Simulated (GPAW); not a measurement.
# A resonance of the Se K edge of ZnSe (Stilleite, F-43m) against bond length

The cell was scaled uniformly, with the atoms at fixed fractional places, and the Se K spectrum of atom 1 (4 Zn at 2.45 Å (tetrahedral, site symmetry -43m) at V × 1) was computed each time (GPAW, PBE, full core hole (charged cell), 8-atom cell with 5.7 Å between holes, 4×4×4 k points, dipole transitions, Gaussian full width 2.33 eV up to 4 eV, rising linearly to 3.5 eV at 25 eV). One of the maxima over 12 eV that can be followed through the series is drawn at random; its energy counts from each run's own zero, the lowest empty level, and is refined by a parabola through three grid points.

| volume | nearest distance R (Å) | maximum (eV) |
| --- | --- | --- |
| V × 0.94 | 2.404 | ? |
| V × 0.97 | 2.429 | 22.83 |
| V × 1 | 2.454 | 22.57 |
| V × 1.03 | 2.478 | 22.31 |
| V × 1.06 | 2.502 | 22.07 |

Question: A scattering resonance should follow E = a + b/R². Fit this to the given rows and predict the maximum at V × 0.94.

With x = 1/R²: 0.16949, 0.16605, 0.16285 and 0.15974 Å⁻², mean 0.16453; the mean of E is 22.445 eV. Σ(x − x̄)(E − Ē) = 0.004123 and Σ(x − x̄)² = 5.268e-05, so b = 78.3 eV Å² and a = 22.445 − 78.3 × 0.16453 = 9.57 eV. The line passes the given rows within 0.01 eV. At R = 2.404 Å, x = 0.17303 and E = 23.11 eV. The run gives 23.10 eV: the extrapolation misses by +0.01 eV, against a total move of 1.03 eV over the series. The offset a shouldn't be read as the rule's energy origin: the zero itself moves with volume. Over so small a range of R any smooth trend fits this form. The script folds with a Gaussian, whereas the core hole's own line is a Lorentzian, so the onset is too steep and the first peak too high. The holes are only 5.7 Å apart, so the shape is probably not converged with cell size; no larger cell was run here.

Wall times in the study that this comes from, which may hold more runs than are used here (GPAW, PBE, ZnSe, cutoff 430 eV), all on 4 MPI ranks of Arm Neoverse V1, shared host:

| run | atoms | k-mesh | spectrum's k-mesh | empty bands | core hole | wall time |
| --- | --- | --- | --- | --- | --- | --- |
| SCF | 2 | 8×8×8 | – | – | – | 5.2 s |
| core-level spectrum | 8 | 3×3×3 | 4×4×4 | 111 | FCH | 55 s |
| core-level spectrum | 8 | 3×3×3 | 4×4×4 | 105 | FCH | 53 s |
| core-level spectrum | 8 | 3×3×3 | 4×4×4 | 108 | FCH | 54 s |
| core-level spectrum | 8 | 3×3×3 | 4×4×4 | 114 | FCH | 59 s |
| core-level spectrum | 8 | 3×3×3 | 4×4×4 | 118 | FCH | 62 s |

[Hosts, paths, dates, database ids (printed as entryN), source tags and the programs' standing remarks are cut or masked in the printed files.]

[Lists of maxima count a maximum above −3 eV only where it reaches 4 % of the highest in the window and stands out from its surroundings by 2 % of it (1.5 % where it reaches 55 %); shoulders and weaker maxima are passed over, and of the rest the first, up to two pre-edge ones and the few strongest are named.]
